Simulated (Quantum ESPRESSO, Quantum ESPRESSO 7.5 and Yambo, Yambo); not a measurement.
# Beyond one shot: WSeS (2H monolayer (Janus))

Aim: iterate the self-energy on WSeS (2H monolayer (Janus)) and follow the gap from cycle to cycle.

Method: PBE and many-body steps on it, plane waves, in Quantum ESPRESSO 7.5 and Yambo 5.3.0.

**The experiments to reproduce.**

- Gap 1.84 eV: optical gap, neutral exciton emission from PL; photoluminescence; 300 K; monolayer (non-encapsulated monolayer on SiO2/Si) (“The Defects Genome of 2D Janus Transition Metal Dichalcogenides”, 2024, arxiv:2403.06165).

### Step 1. Starting point

The cell holds 3 atoms: 1 W, 1 S and 1 Se. Its edges and angles: a = 3.253 Å, b = 3.253 Å, c = 16.000 Å, α = 90.0°, β = 90.0°, γ = 120.0°. Vacuum lies along c.

The structure was relaxed with PBE. The runs that relaxed it are not among those shown. Spin-orbit coupling is left out unless a step names it.

### Step 2. Empty states on the mesh, 9×9×1 mesh, 90 bands

This step: Quantum ESPRESSO 7.5; DFT, PBE, plane waves, norm-conserving pseudopotentials.

The sums over transitions need many empty states on a uniform mesh; this step solves for them.

The input, pw.in:

```
&control
  calculation = 'nscf'
  prefix = 'x'
  outdir = 'o'
  pseudo_dir = 'pseudo'
/
&system
  ibrav = 0
  nat = 3
  ntyp = 3
  ecutwfc = 104.0
  nbnd = 90
  force_symmorphic = .true.
/
&electrons
  conv_thr = 1e-9
  electron_maxstep = 80
  diago_full_acc = .true.
  diago_thr_init = 5e-6
/
ATOMIC_SPECIES
  W 183.84 W.upf
  S 32.06 S.upf
  Se 78.971 Se.upf
CELL_PARAMETERS angstrom
  3.2527335269 -0.0000000002 0.0000000000
  -1.6263667633 2.8169498662 0.0000000000
  0.0000000000 0.0000000000 16.0000000000
ATOMIC_POSITIONS crystal
  W 0.3333333333 0.6666666667 0.5036869203
  S 0.6666666667 0.3333333333 0.5997416286
  Se 0.6666666667 0.3333333333 0.3965714510
K_POINTS automatic
  9 9 1 0 0 0
```

Started as:

```bash
> OMP_NUM_THREADS=1 mpirun -n 4 pw.x -nk 4 -in pw.in > pw.out
```

Log:

```text
Program PWSCF v.7.5 starts

     This program is part of the open-source Quantum ESPRESSO suite
     for quantum simulation of materials; please cite
         "P. Giannozzi et al., J. Phys.:Condens. Matter 21 395502 (2009);
         "P. Giannozzi et al., J. Phys.:Condens. Matter 29 465901 (2017);
         "P. Giannozzi et al., J. Chem. Phys. 152 154105 (2020);
     in publications or presentations arising from this work. More details at

     Atomic positions and unit cell read from directory:
     o/x.save/

     Message from routine setup:
[...]
-206.3351-145.8337-145.8337-145.7891 -72.5194 -46.0289 -46.0268 -45.9910
[...]
29.5748  29.7646  30.0586  30.1971  30.3336  30.5645  31.2060  31.4125
    31.5843  32.0926  32.1324  32.4149  32.6565  33.1200  33.3971  33.4520
    33.9113  34.4171

          k = 0.0000 0.3849 0.0000 ( 17727 PWs)   bands (ev):

     [... further k-points ...]

     highest occupied, lowest unoccupied level (ev):     1.5289    3.2240

     XML data file, pseudopotentials, collected wavefunctions

=------------------------------------------------------------------------------=
   JOB DONE.
=------------------------------------------------------------------------------=
```

The job ended after 50 s (4 MPI ranks of Arm Neoverse V1, shared host; peak memory 0.93 GiB).

This step gave:

```
gap                                                           : 1.695 eV
k of the valence top                                          : 0.3333, 0.3333, 0
k of the conduction bottom                                    : 0.3333, 0.3333, 0
least direct gap                                              : 1.695 eV
k points computed                                             : 12
lowest point of the top converged band, above the valence top : 31.41 eV
```

On this mesh the gap is 1.695 eV.

The density comes from a self-consistent run that is not shown.

### Step 3. Conversion and set-up

This step: Yambo 5.3.0; conversion and set-up on PBE, plane waves, norm-conserving pseudopotentials.

The states are converted to the many-body program's format and the q mesh is built.

Started as:

```bash
> (cd o/x.save; p2y > p2y.log; mv SAVE ../..); yambo > setup.log
```

Log:

```text
 Yambo, version 5.3.0

 [02] CORE Variables Setup
 =========================

  [02.01] Unit cells
  ==================

  Cell kind             :  HCP
  Atoms in the cell     :  W  S  Se
  number of W  atoms    :  1
  number of S  atoms    :  1
  number of Se atoms    :  1

  List of atomic masses
  Mass of W     :  183.8400
  Mass of S     :  32.06000
  Mass of Se    :  78.97100

  List of atomic coordinates    : [cc]
  W1       : -0.11837E-09   3.5488       15.229      order 1
  S1       :   3.07339   1.77442  18.13356  order 2
[...]
K/Q-points units:
 rlu = crystal or reduced units; cc = cartesian coordinates; iku = interal k-units

 Q [ 1]         [rlu]:  0.000000  0.000000  0.000000
 Q [ 2]         [rlu]: -0.14107E-16  0.11111       0.0000
 Q [ 3]         [rlu]: -0.28213E-16  0.22222       0.0000
[...]
Q [ 8]         [rlu]:  0.111111  0.333333  0.000000
 Q [ 9]         [rlu]:  0.111111  0.444444  0.000000
 Q [10]         [rlu]:  0.222222  0.222222  0.000000
 Q [11]         [rlu]:  0.222222  0.333333  0.000000
 Q [12]         [rlu]:  0.333333  0.333333  0.000000

  [03.01] X indexes
  =================

   [03.01.01] Sigma indexes
   ========================

 [06] Game Over & Game summary
```

### Step 4. G0W0

Now the one-shot GW correction: screening in the RPA, then the self-energy of the levels asked for.

This step: G0W0 on PBE, plane waves, norm-conserving pseudopotentials.

The input, gw1.in:

```
HF_and_locXC
gw0
dyson
ppa
em1d
rim_cut
rim_w
RandQpts= 3000000
RandGvec= 100 RL
CUTGeo= "slab z"
RandGvecW= 9 RL
EXXRLvcs= 104 Ry
VXCRLvcs= 416 Ry
Chimod= "HARTREE"
% BndsRnXp
 1 | 90 |
%
NGsBlkXp= 8 Ry
% LongDrXp
 1 | 1 | 0 |
%
% GbndRnge
 1 | 90 |
%
DysSolver= "n"
ExtendOut
PPAPntXp= 27.21138 eV
% QPkrange
 1 | 12 | 16 | 27 |
%
```

Started as:

```bash
> OMP_NUM_THREADS=1 mpirun -n 4 yambo -F gw1.in -J gw1 -C gw1 > gw1.log
```

Log:

```text
 Yambo, version 5.3.0

 [02] CORE Variables Setup
 =========================

  [... cell, symmetries and grids as in the set-up ...]

  [02.05] Energies & Occupations
  ==============================

  [X] === General ===
  [X] Electronic Temperature                        :  0.000000  0.000000 [eV K]
  [X] Bosonic    Temperature                        :  0.000000  0.000000 [eV K]
  [X] Finite Temperature mode                       : no
  [X] El. density                                   :  0.30013E+24 [cm-3]
  [X] Fermi Level                                   :  1.528942 [eV]

  [X] === Gaps and Widths ===
  [X] Conduction Band Min                           :  1.695091 [eV]
  [X] Valence Band Max                              :  0.000000 [eV]
  [X] Filled Bands                                  :  22
  [X] Empty Bands                                   :   23   90
  [X] Direct Gap                                    :  1.695091 [eV]
  [X] Direct Gap localized at k                     :  12
  [X] Indirect Gap                                  :  1.695091 [eV]
  [X] Indirect Gap between kpts                     :  12  12
  [X] Last valence band width                       :  1.114507 [eV]
  [X] 1st conduction band width                     :  1.200672 [eV]

 [03] Transferred momenta grid and indexing
 ==========================================

 IBZ Q-points                                      :  12
 BZ  Q-points                                      :   81

 K/Q-points units:
 rlu = crystal or reduced units; cc = cartesian coordinates; iku = interal k-units

 Q [ 1]         [rlu]:  0.000000  0.000000  0.000000
 Q [ 2]         [rlu]: -0.14107E-16  0.11111       0.0000
 Q [ 3]         [rlu]: -0.28213E-16  0.22222       0.0000
 Q [ 4]         [rlu]: -0.42320E-16  0.33333       0.0000
 Q [ 5]         [rlu]: -0.56427E-16  0.44444       0.0000
 Q [ 6]         [rlu]:  0.111111  0.111111  0.000000
 Q [ 7]         [rlu]:  0.111111  0.222222  0.000000
 Q [ 8]         [rlu]:  0.111111  0.333333  0.000000
 Q [ 9]         [rlu]:  0.111111  0.444444  0.000000
 Q [10]         [rlu]:  0.222222  0.222222  0.000000
 Q [11]         [rlu]:  0.222222  0.333333  0.000000
 Q [12]         [rlu]:  0.333333  0.333333  0.000000

 [04] Coloumb potential Random Integration (RIM)
 ===============================================

 Performing RIM of v_slab

  [04.01] RIM initialization
  ==========================

  * Diagonal components only detected *

  8 x (sBL volume)        :  0.024763 [a.u.]
  sBZ random points       :  3000000
  Points outside the sBZ  :  24000829
  RL volume               :  0.250724 [a.u.]
  Integrated volume       :  0.250715 [a.u.]

  [04.02] RIM integrals
  =====================

  Gamma point sphere radius             :  0.030794 [a.u.]
  Points outside the sphere             :  2398884
  [Int_sBZ(q=0) 1/q^2]*(Vol_sBZ)^(-1/3) =:  7.356622
                                 should be <:  7.795600

  Summary of Coulomb integrals for non-metallic bands |Q|[au] RIM/Bare

  Q [1] 0.100000E-4 0.943689 * Q [2] 0.131147 0.942713
  Q [6] 0.227154 1.006085 * Q [3] 0.262295 1.011650
  Q [7] 0.346983 1.013812 * Q [4] 0.393442 1.012566
  Q [10] 0.454308 1.010509 * Q [8] 0.472858 1.009912
  Q [5] 0.524589 1.008378 * Q [11] 0.571658 1.007187
  Q [9] 0.600992 1.006557 * Q [12] 0.681461 1.005144
  Non-periodic chartesian directions : none
  Optical renormalization            :  30.23562 [au]
  Polarizability dimension           : length

 [05] Coloumb potential CutOffslab
 =================================

 Cut directionsZ
 Slab Cutoff:Z
 Symmetry test passed : yes

 [06] Dipoles
 ============

  [06.01] Setup: observables and procedures
  =========================================

  [WARNING] [x,Vnl] slows the Dipoles computation. To neglect it rename the ns.kb_pp file

 [07] Dynamic Dielectric Matrix (PPA)
 ====================================

 [WR./gw1//ndb.pp]---------------------------------------------------------------
[...]
<19|nlXC|19> = -15.80959 -0.42445E-17 <19|lXC|19> = -12.74196  0.37763E-15
 <20|nlXC|20> = -17.36140  0.60974E-17 <20|lXC|20> = -15.91999 -0.47204E-16
 <21|nlXC|21> = -17.36140 -0.15308E-16 <21|lXC|21> = -15.91999  0.000000
[...]
Corrections @ K [2] :  [eV]
[...]
Corrections @ K [3] :  [eV]
[...]
Corrections @ K [4] :  [eV]
[...]
Corrections @ K [5] :  [eV]
[...]
[... 6 further k-points ...]
  Corrections @ K [12] :  [eV]
[...]
<25|nlXC|25> = -11.06210  0.30666E-17 <25|lXC|25> = -16.47404 -0.47204E-16
 <26|nlXC|26> = -10.83659  0.17543E-17 <26|lXC|26> = -16.98032 -0.18882E-15
 <27|nlXC|27> = -6.041923  0.75441E-18 <27|lXC|27> = -11.15582 -0.47204E-16

  [08.01] Hartree-Fock occupations report
  =======================================

  [Hartree-Fock] === General ===
  [Hartree-Fock] Electronic Temperature             :  0.000000  0.000000 [eV K]
  [Hartree-Fock] Bosonic    Temperature             :  0.000000  0.000000 [eV K]
  [Hartree-Fock] Finite Temperature mode            : no
  [Hartree-Fock] El. density                        :  0.30013E+24 [cm-3]
  [Hartree-Fock] Fermi Level                        :  1.528942 [eV]

  [Hartree-Fock] === Gaps and Widths ===
  [Hartree-Fock] Conduction Band Min                :  5.911214 [eV]
  [Hartree-Fock] Valence Band Max                   : -0.323836 [eV]
  [Hartree-Fock] Filled Bands                       :  22
  [Hartree-Fock] Empty Bands                        :   23   90
  [Hartree-Fock] Direct Gap                         :  6.235050 [eV]
  [Hartree-Fock] Direct Gap localized at k          :  12
  [Hartree-Fock] Indirect Gap                       :  6.235050 [eV]
  [Hartree-Fock] Indirect Gap between kpts          :  12  12
  [Hartree-Fock] Last valence band width            :  2.250633 [eV]
  [Hartree-Fock] 1st conduction band width          :  1.886253 [eV]

 [09] Dyson equation: Newton solver
 ==================================

  [09.01] RIM-W interpolation
  ===========================

  [WARNING] RIM-W works only for 2D semiconductors with slab cutoff
  Found compatible q grid: 2D
  q_min[ 1 ]:  0.11111      0.90937E-12   0.0000     [rlu]
   0.111111  0.055556  0.000000 [iku]
  q_min[ 2 ]:  0.14107E-16  0.11111       0.0000     [rlu]
   0.78888E-11  0.11111       0.0000     [iku]
  G-vectors :   9
  G-vectors loaded:   61
  Number of interpolated frequencies:  2

  Evaluating coefficients q = 0
  Evaluating coefficients q = 0

  [09.02] RIM-W integrals
  =======================

  8 x (sBL volume)        :  0.024763 [a.u.]
  sBZ random points       :  3000000
  Points outside the sBZ  :  24000829
  RL volume               :  0.250724 [a.u.]
  Integrated volume       :  0.250715 [a.u.]

  [09.03] RIM integrals
  =====================

  Comparison between head Wc = W - v averages: < Wc > [au] RIM-W/RIM

   < -Wc [Q = 1] > 0.282501E-1 0.421169E-4 * < -Wc [Q = 2] > 0.005308 0.005195
   < -Wc [Q = 3] > 0.001115 0.001099 * < -Wc [Q = 4] > 0.405057E-3 0.401578E-3
   < -Wc [Q = 5] > 0.190835E-3 0.189778E-3 * < -Wc [Q = 6] > 0.001575 0.001548
   < -Wc [Q = 7] > 0.558047E-3 0.552567E-3 * < -Wc [Q = 8] > 0.251662E-3 0.250171E-3
   < -Wc [Q = 9] > 0.132399E-3 0.131855E-3 * < -Wc [Q = 10] > 0.279926E-3 0.278244E-3
   < -Wc [Q = 11] > 0.152256E-3 0.151653E-3 * < -Wc [Q = 12] > 0.939399E-4 0.936735E-4

  Comparison between head Wc = W - v averages: < Wc > [au] RIM-W/RIM

   < -Wc [G = 1,G`=0] > 0.282501E-1 0.421169E-4 * < -Wc [G = 2,G`=0] >-0.001316 0.000000
   < -Wc [G = 3,G`=0] >-0.001316 0.000000 * < -Wc [G = 4,G`=0] >-0.106972E-4  0.00000
   < -Wc [G = 5,G`=0] >-0.106968E-4  0.00000 * < -Wc [G = 6,G`=0] > 0.102307E-3  0.00000
   < -Wc [G = 7,G`=0] > 0.102307E-3  0.00000 * < -Wc [G = 8,G`=0] >-0.117990E-4  0.00000
   < -Wc [G = 9,G`=0] >-0.117991E-4  0.00000

 [10] G0W0 (W PPA)
 =================

 [  GW  ] Bands range     :    1   90
 [GW/PPA] G damping       :  0.100000 [eV]

 QP @ state[ 1 ] K range:   1  12
 QP @ state[ 1 ] b range:  16  27

  Sc/G bands                                       :    1   90
  Sc/G damping                                     :  0.100000 ev
  Sc bands terminator                              : no
  Sx RL components                                 :  17607

  QP @ state[ 1 ] K range                          :   1  12
  QP @ state[ 1 ] b range                          :  16  27
  GF energies kind                                 : Perdew, Burke & Ernzerhof(X)+Perdew, Burke & Ernzerhof(C)
  GF WF`s kind                                     : Perdew, Burke & Ernzerhof(X)+Perdew, Burke & Ernzerhof(C)
  Xs energies kind                                 : Perdew, Burke & Ernzerhof(X)+Perdew, Burke & Ernzerhof(C)
  Xs WF`s kind                                     : Perdew, Burke & Ernzerhof(X)+Perdew, Burke & Ernzerhof(C)

 [14] Game Over & Game summary
```

This step gave:

```
G0W0 gap on the mesh                         : 2.688 eV
starting gap on the mesh                     : 1.695 eV
k of the valence top                         : 0.3333, 0.3333, 0
k of the conduction bottom                   : 0.1111, 0.2222, 0
least direct G0W0 gap on the computed points : 2.691 eV
Z at the valence top                         : 0.7644
Z at the conduction bottom                   : 0.7690
```

The gap on the mesh goes from 1.70 eV to 2.69 eV, a correction of +0.99 eV.

[end of part 1 of 2]

[Paths, hosts, dates, memory and timing lines, banners, echoed tables and standing remarks are left out of the program output.]

[Logs are printed without paths, hosts, clocks, repeated set-up lines and the standing remarks that a program may print on its own settings, such as how far it seeks lower states.]

[Runs of the session that timed out or met a known fault of the program may be left out.]

[Hosts, paths, dates, database ids (printed as entryN), source tags and the programs' standing remarks are cut or masked in the printed files.]
